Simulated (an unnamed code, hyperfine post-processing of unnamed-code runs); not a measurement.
**Hyperfine shifts in MnS (Browneite) from spin-polarised DFT**

How far does Mn shift the 33S resonances of MnS (Browneite) at 330 K?

Program: the unnamed code. Level of theory: DFT, PBEsol+U, plane-wave PAW, default files (PAW set soft_2), collinear spin, scalar-relativistic. Results are calculated unless marked as measured.

## (1) The structure

Symmetry: F-43m, No. 216, cubic system. The conventional cell has a = 5.600 Å, b = 5.600 Å, c = 5.600 Å, α = 90.00°, β = 90.00°, γ = 90.00°. Nearest to Mn lie 4 S at 2.42 Å. S has 4 Mn at 2.42 Å nearest. Farther neighbours and most contacts between anions are not listed.

The cell is an entry of the Crystallography Open Database; it need not be the form that is stable at ambient conditions. The run's cell holds 4 atoms, a multiple of the primitive cell, so that one ion can be reversed against another. The atoms were relaxed beforehand at this level of theory at fixed cell, with all moments parallel.

## (2) Saturated spin state

With all Mn moments parallel, the spin density at each nucleus is that of the fully magnetised paramagnet. A Hubbard U holds the open shell closer to the ion than the plain functional does, which changes how much spin reaches the ligands.

Contents of input.yaml:

```yaml
crystal:
  lattice:
    - [0.0, 5.6, 5.6]
    - [2.8, 0.0, 2.8]
    - [2.8, 2.8, 0.0]
  atoms:
    - { symbol: Mn, position: [0.0, 0.0, 0.0], spin: 5.0 }
    - { symbol: Mn, position: [0.5, 0.0, 0.0], spin: 5.0 }
    - { symbol: S, position: [0.375, 0.75, 0.75] }
    - { symbol: S, position: [0.875, 0.75, 0.75] }
magnetization:
  spin_polarized: true
kpoints:
  mp_grid: { grid: [6, 6, 6] }
scf:
  lower_state_search: "off"
  occupations: { method: fermi_dirac, width: 0.02 }
hamiltonian:
  xc: pbesol
  hubbard: [{ species: Mn, l: d, u_eff: 3.9 }]
output:
  efg:
    contact_densities: true
    quadrupole_moments_barn: { Mn: 0.33, S: -0.0694 }
  forces: false
  write_density: true
  write_potential: true
  elf: true
  volumetric_format: npy
```

Started as:

```bash
$ dft run input.yaml --threads 4 --pin off --max-ram 8192MiB --backend cpu --events-out ev --progress --plain --runs-dir out
```

Numbers of over 12 decimals in the logs are rounded to 6 here.

The log of the run:

```text
[a pick of lines, long numbers rounded; other set-up, energy and force rows are left out]
Functional definition: PBEsol
Crystal: 4 atoms, lattice volume = 87.808 Å³
Basis set: ecut = 420 eV, 1731 PW (Γ)
Symmetry: 12 space group operations
Magnetic group: BNS 216.74 (UNI 1576), of the structure as read, at distance tolerance 4.4e-5 Å
k-points: 32 of 216 (time reversal used)
Functional: x = pbesol(κ = 0.804, μ = 0.123457), c = pbesol(β = 0.046)
SCF iter   1: F=—  HF=-9508.145582 eV  |F-HF|=—  |Δ(HF+E_count)|=         —  Δρ=3.78e-2 (↑3.78e-2 ↓2.96e-2)  dr2=3.37e0  dr2_m=4.65e-2  M=10.000 μB ∫|m|=10.000 μB  β_m=0.30  ethr=3.10e-3  ⟨swp⟩=6.3  Hψ=8420  notcnv=0
preconditioner: auto → Resta (q_TF=auto, 2.413 Å⁻¹)  ε∞=5.0  [insulator: Δε(μ)=1.153 eV  Ē_g=10.061 eV  σ=0.020 eV  W_gap=1.00  n_scr=22 (ndim 8)  ℏωp=20.2 eV  f_vac=0.000  D(μ)=0.00/eV (n_scr^D=0)  ε∞_Penn≈5.0]
SCF iter   2: F=—  HF=-9507.430262 eV  |F-HF|=—  |Δ(HF+E_count)|=   7.15e-1  Δρ=1.66e-2 (↑1.40e-2 ↓1.66e-2)  dr2=8.92e-1  dr2_m=6.07e-3  M=10.000 μB ∫|m|=10.000 μB  β_m=0.30  ethr=3.10e-3  ⟨swp⟩=3.0  Hψ=4102  notcnv=0  defer=215
SCF iter   3: F=—  HF=-9507.299007 eV  |F-HF|=—  |Δ(HF+E_count)|=   1.31e-1  Δρ=1.15e-2 (↑7.27e-3 ↓1.15e-2)  dr2=3.75e-1  dr2_m=7.15e-3  M=10.000 μB ∫|m|=10.000 μB  β_m=0.53  ethr=2.12e-3  ⟨swp⟩=2.2  Hψ=2612  notcnv=0  defer=215
SCF iter   4: F=—  HF=-9507.238642 eV  |F-HF|=—  |Δ(HF+E_count)|=   6.04e-2  Δρ=3.87e-3 (↑2.90e-3 ↓3.87e-3)  dr2=4.45e-2  dr2_m=2.49e-3  M=10.000 μB ∫|m|=10.000 μB  β_m=0.64  ethr=8.93e-4  ⟨swp⟩=2.7  Hψ=3126  notcnv=0  defer=214
SCF iter   5: F=—  HF=-9507.242820 eV  |F-HF|=—  |Δ(HF+E_count)|=   4.18e-3  Δρ=1.51e-3 (↑1.51e-3 ↓9.01e-4)  dr2=3.85e-3  dr2_m=2.02e-4  M=10.000 μB ∫|m|=10.000 μB  β_m=0.82  ethr=1.06e-4  ⟨swp⟩=2.2  Hψ=3190  notcnv=0  defer=213
SCF iter   6: F=—  HF=-9507.244908 eV  |F-HF|=—  |Δ(HF+E_count)|=   2.09e-3  Δρ=3.85e-4 (↑3.85e-4 ↓1.88e-4)  dr2=2.18e-4  dr2_m=2.31e-5  M=10.000 μB ∫|m|=10.000 μB  β_m=0.91  ethr=9.16e-6  ⟨swp⟩=2.1  Hψ=3025  notcnv=0  defer=213
SCF iter   7: F=—  HF=-9507.245125 eV  |F-HF|=—  |Δ(HF+E_count)|=   2.17e-4  Δρ=8.79e-5 (↑8.79e-5 ↓6.47e-5)  dr2=2.10e-5  dr2_m=5.67e-7  M=10.000 μB ∫|m|=10.000 μB  β_m=0.95  ethr=5.18e-7  ⟨swp⟩=2.0  Hψ=2878  notcnv=0  defer=213
SCF iter   8: F=—  HF=-9507.245151 eV  |F-HF|=—  |Δ(HF+E_count)|=   2.58e-5  Δρ=3.49e-5 (↑3.49e-5 ↓1.17e-5)  dr2=1.16e-6  dr2_m=1.60e-7  M=10.000 μB ∫|m|=10.000 μB  β_m=0.98  ethr=5.01e-8  ⟨swp⟩=2.0  Hψ=2827  notcnv=0  defer=213
SCF iter   9: F=-9507.245151 eV  HF=-9507.245151 eV  |F-HF|=3.37e-8  |Δ(HF+E_count)|=   4.85e-7  Δρ=2.19e-6 (↑2.09e-6 ↓2.19e-6)  dr2=1.78e-8  dr2_m=4.82e-10  M=10.000 μB ∫|m|=10.000 μB  ethr=2.38e-10  ⟨swp⟩=6.8  Hψ=8086  notcnv=0
SCF 1 converged in 9 iterations: F = -9507.245151 eV  dr2 = 1.78e-8
SCF converged after 9 iterations
Magnetization: 10.0000 μB (26.0000 up, 16.0000 down)
Absolute magnetization: 10.0000 μB (∫|ρ↑−ρ↓|, with the PAW one-centre terms)
Per-site moments (μB) at R_I (Å): [(4.338789, 1.000259), (4.338789, 1.000259), (0.050049, 1.000259), (0.050049, 1.000259)]
Free energy (F): -9507.245151 eV
Fermi energy:    7.678643 eV
--- PAW observables at the nuclei: V_zz in 10²¹ V/m², potentials from the cell's mean, atoms counted from 1 ---
  atom   1  Mn V_zz =    +0.007275   η = 0.0000   by run symmetry: allowed   C_q = +0.0580 MHz
            electrostatic potential = -3025.517351 V   contact ρ = 87584.315943 e/Å³   contact ρ_s (e/Å³): all electrons -1.512492, valence +8.065858
  atom   2  Mn V_zz =    +0.007275   η = 0.0000   by run symmetry: allowed   C_q = +0.0580 MHz
            electrostatic potential = -3025.517351 V   contact ρ = 87584.315943 e/Å³   contact ρ_s (e/Å³): all electrons -1.512492, valence +8.065858
  atom   3  S  V_zz =    +0.024806   η = 0.0000   by run symmetry: allowed   C_q = -0.0416 MHz
            electrostatic potential = -1632.845435 V   contact ρ = 19696.954356 e/Å³   contact ρ_s (e/Å³): all electrons +0.762022, valence +0.770176
  atom   4  S  V_zz =    +0.024806   η = 0.0000   by run symmetry: allowed   C_q = -0.0416 MHz
            electrostatic potential = -1632.845435 V   contact ρ = 19696.954356 e/Å³   contact ρ_s (e/Å³): all electrons +0.762022, valence +0.770176
--- Band table (eV; the first three rows and the last of 64) ---
  k-point 0 ↑: bands = ["-74.7292", "-74.7292", "-43.5950", "-43.5921", "-43.5921", "-43.5917", "-43.5916", "-43.5916", "-6.3514", "-5.7273", "0.9370", "0.9370", "0.9372", "1.1450", "1.1450", "1.5706", "1.9445", "1.9445", "2.0457", "2.0457", "2.4380", "6.0828", "6.0828", "7.1078", "7.1078", "7.1079", "8.2270", "10.1778", "13.0812", "13.0812", "13.0812", "13.5059"]
  k-point 1 ↑: bands = ["-74.7292", "-74.7292", "-43.5947", "-43.5926", "-43.5924", "-43.5923", "-43.5918", "-43.5917", "-6.2045", "-5.6833", "0.9152", "1.0065", "1.0066", "1.0756", "1.2631", "1.4894", "1.9370", "1.9370", "2.0557", "2.1626", "2.7031", "5.3015", "5.6387", "5.6919", "6.8391", "6.8392", "9.3650", "11.0325", "12.5671", "12.9008", "13.4431", "13.4432"]
  k-point 2 ↑: bands = ["-74.7292", "-74.7291", "-43.5946", "-43.5940", "-43.5931", "-43.5927", "-43.5921", "-43.5920", "-5.8931", "-5.5804", "0.8255", "1.0847", "1.1140", "1.1141", "1.5355", "1.5773", "1.9820", "1.9821", "2.0943", "2.1866", "3.2734", "3.6796", "4.4408", "4.9372", "6.3333", "6.3334", "10.1087", "10.5143", "12.1728", "13.4693", "13.6305", "13.6306"]
  k-point 31 ↓: bands = ["-69.8760", "-69.8760", "-38.8223", "-38.8223", "-38.8203", "-38.8203", "-38.8195", "-38.8195", "-5.2733", "-5.2733", "2.6787", "2.6787", "3.8436", "3.8436", "4.3701", "4.3701", "8.9512", "8.9512", "9.6205", "9.6205", "9.9687", "9.9687", "10.5335", "10.5335", "10.6537", "10.6537", "12.6275", "12.6275", "13.9250", "13.9250", "15.3234", "15.3234"]
Occupation matrices written to <dir>
```

Wall time 5.1 s (4 threads of Arm Neoverse V2, shared host); peak memory 0.46 GiB; 19 s of CPU time.

The cell holds 10.00 μB on 2 Mn, so S = 2.50. The contact field is B = (2μ₀/3) μB ρ_s, 7.769 T for 1 e/Å³, and A_iso = γB/(2πS) sums over all ions. The valence part leaves out the polarisation of the shells that the files keep in the core (H has none; for Li and Na most or all inner electrons count as valence):

```
site  atom  atoms in cell               links to Mn  field (T)  valence part (T)  A_iso (MHz)
   S     3              2  bonded to 4 Mn at 2.42 Å       5.92              5.98         7.75
```

Spin density in the ac plane at fractional y = 0.000, with atoms of Mn within 0.2 Å of it.

Ten even steps from '_' (0.0 e/Å³) to '@' (7.3 e/Å³), each cell a mean:
```
##==..______________--##==..______________--
....__________________....__________________
____________________________________________
____________________________________________
____________________________________________
____________________________________________
____________________________________________
____________________________________________
____________________..____________________..
--________________..==--________________..==
@@--______________..##@@--______________..##
```
Columns run along a (7.9 Å), rows up along c (4.0 Å). Atoms in or near the plane, at fractional coordinates: Mn at (0.00, 0.00), Mn at (0.50, 0.00).

## (3) Reversing single moments

Above the ordering point the moments are not free: their couplings set the Weiss constant, which scales every shift. Reversing one ion measures these couplings, and shows at once how much of each shift that ion sends.

input.yaml, the sections that differ from step 2:

```yaml
crystal:
  lattice:
    - [0.0, 5.6, 5.6]
    - [2.8, 0.0, 2.8]
    - [2.8, 2.8, 0.0]
  atoms:
    - { symbol: Mn, position: [0.0, 0.0, 0.0], spin: -4.3 }
    - { symbol: Mn, position: [0.5, 0.0, 0.0], spin: 4.3 }
    - { symbol: S, position: [0.375, 0.75, 0.75] }
    - { symbol: S, position: [0.875, 0.75, 0.75] }
output:
  efg:
    contact_densities: true
    quadrupole_moments_barn: { Mn: 0.33, S: -0.0694 }
  forces: false
# magnetization, kpoints, scf, hamiltonian: as in step 2
```

The log of the run:

```text
[a pick of lines, long numbers rounded; other set-up, energy and force rows are left out]
[...]
atom   1  Mn V_zz =    +0.124954   η = 0.0000   by run symmetry: allowed   C_q = +0.9971 MHz
[...]
atom   2  Mn V_zz =    +0.124954   η = 0.0000   by run symmetry: allowed   C_q = +0.9971 MHz
[...]
atom   3  S  V_zz =    +0.276620   η = 0.0000   by run symmetry: allowed   C_q = -0.4642 MHz
[...]
atom   4  S  V_zz =    +0.276620   η = 0.0000   by run symmetry: allowed   C_q = -0.4642 MHz
[...]
Occupation matrices written to <dir>
```

Elapsed: 3.3 s, on 4 threads; peak memory 0.45 GiB; 11 s of CPU time.

The parallel state has -9507.2452 eV at zero smearing. Each flip reverses one ion with all its periodic images. It gives an energy and, by half the change of the contact field, the share of that set of ions in each shift at 330 K (ppm; atoms of one site can get unlike shares):

```
atom reversed  energy (eV)  change (meV)             S
          Mn1   -9507.4039        -158.7  7900 / 20200
```

In mean-field theory Θ = ΔE (S + 1) / (6 S k_B): Θ = -430 K. Couplings between an ion and its own images are missing, and in this cell images lie no farther than 1.2 times the shortest distance between magnetic ions, so couplings that may matter are lost and this Θ is not relied on. Θ = 0 is used for the shifts.

## (4) Other levels of theory

Spin transfer to the ligands hangs on how far the functional delocalises the open shell, so other levels show how much the fields depend on it.

Contact fields (T) with all moments parallel; times on 4 threads of Arm Neoverse V2, shared host. HSE06 ran on a 4×4×4 mesh, against 6×6×6 for the first row. Each level takes the cutoff that its files ask for.

```
              level  moment (μB)   time     S
PBEsol +U Mn 3.9 eV        10.00  5.1 s  5.92
             r2SCAN        10.00   14 s  11.9
  PBEsol +U Mn 3 eV        10.00  4.8 s  6.79
              HSE06        10.00   22 s  7.75
```

## (5) From fields to shifts

The shift is δ = B · g μB (S + 1) / (3 k_B (T − Θ)) with g = 2; at 330 K and Θ = 0 K one tesla gives 4749 ppm. The anisotropy is a sum over point dipoles on the Mn ions, scaled alike; on atoms bound to Mn, spin in their own p shell adds an anisotropy that this leaves out.

```
site  nucleus  δ_iso (ppm)  with the calculated Θ  reduced anisotropy (ppm)  asymmetry
   S      33S        28100                  12200                       0.0       0.00
```

The reduced anisotropy is δ_zz − δ_iso, with zz the principal value farthest from δ_iso. The Weiss constant adds its own doubt: exchange couplings from semilocal functionals with a U can miss even their sign, and a Θ lower by 100 K would lower every shift by 23 %.

## (6) Outcome

| Quantity | Value |
| --- | --- |
| spin of Mn | 2.50 |
| Weiss constant, mean field (rough, not used) | -430 K |
| 33S contact shift at 330 K, Θ = 0 K | 28100 ppm |

What this shows: At 330 K the Mn moments shift 33S on S by 28100 ppm, scaled with a pure Curie law. No measured Weiss constant is at hand, and the one from single flips is too rough to scale with, so the shifts are given for a pure Curie law; the couplings found are strong, so their size is uncertain by a factor of two or more. The flip reverses only 6 of the 12 nearest couplings; if all are alike and farther ones are small, Θ would be near -860 K, and at 330 K every shift would be 0.28 times the value at Θ = 0. The calculated Θ of -430 K would multiply them by 0.43. Over the levels shown that keep the moment, the field at S runs from 5.92 T (PBEsol +U Mn 3.9 eV) to 11.9 T (r2SCAN). 2 further runs of this session (trial settings, or flips that did not finish) are not shown. All this holds only well above the ordering temperature and the strongest exchange, neither of which is computed. The orbital (chemical) shift and the pseudocontact shift from g anisotropy are not included. Couplings this strong may order the moments above this temperature, where no paramagnetic shift is seen. For anions bound to the magnetic ion the point-dipole anisotropy lacks the spin in their own p orbitals, and their lines are broad and relax fast. The dipole sum is for a spherical crystallite; bulk susceptibility, which broadens real lines, and quadrupolar couplings are left out.

[Logs are printed without paths, hosts, clocks, repeated set-up lines and the standing remarks that a program may print on its own settings, such as how far it seeks lower states.]

[Hosts, paths, dates, database ids (printed as entryN), source tags and the programs' standing remarks are cut or masked in the printed files.]
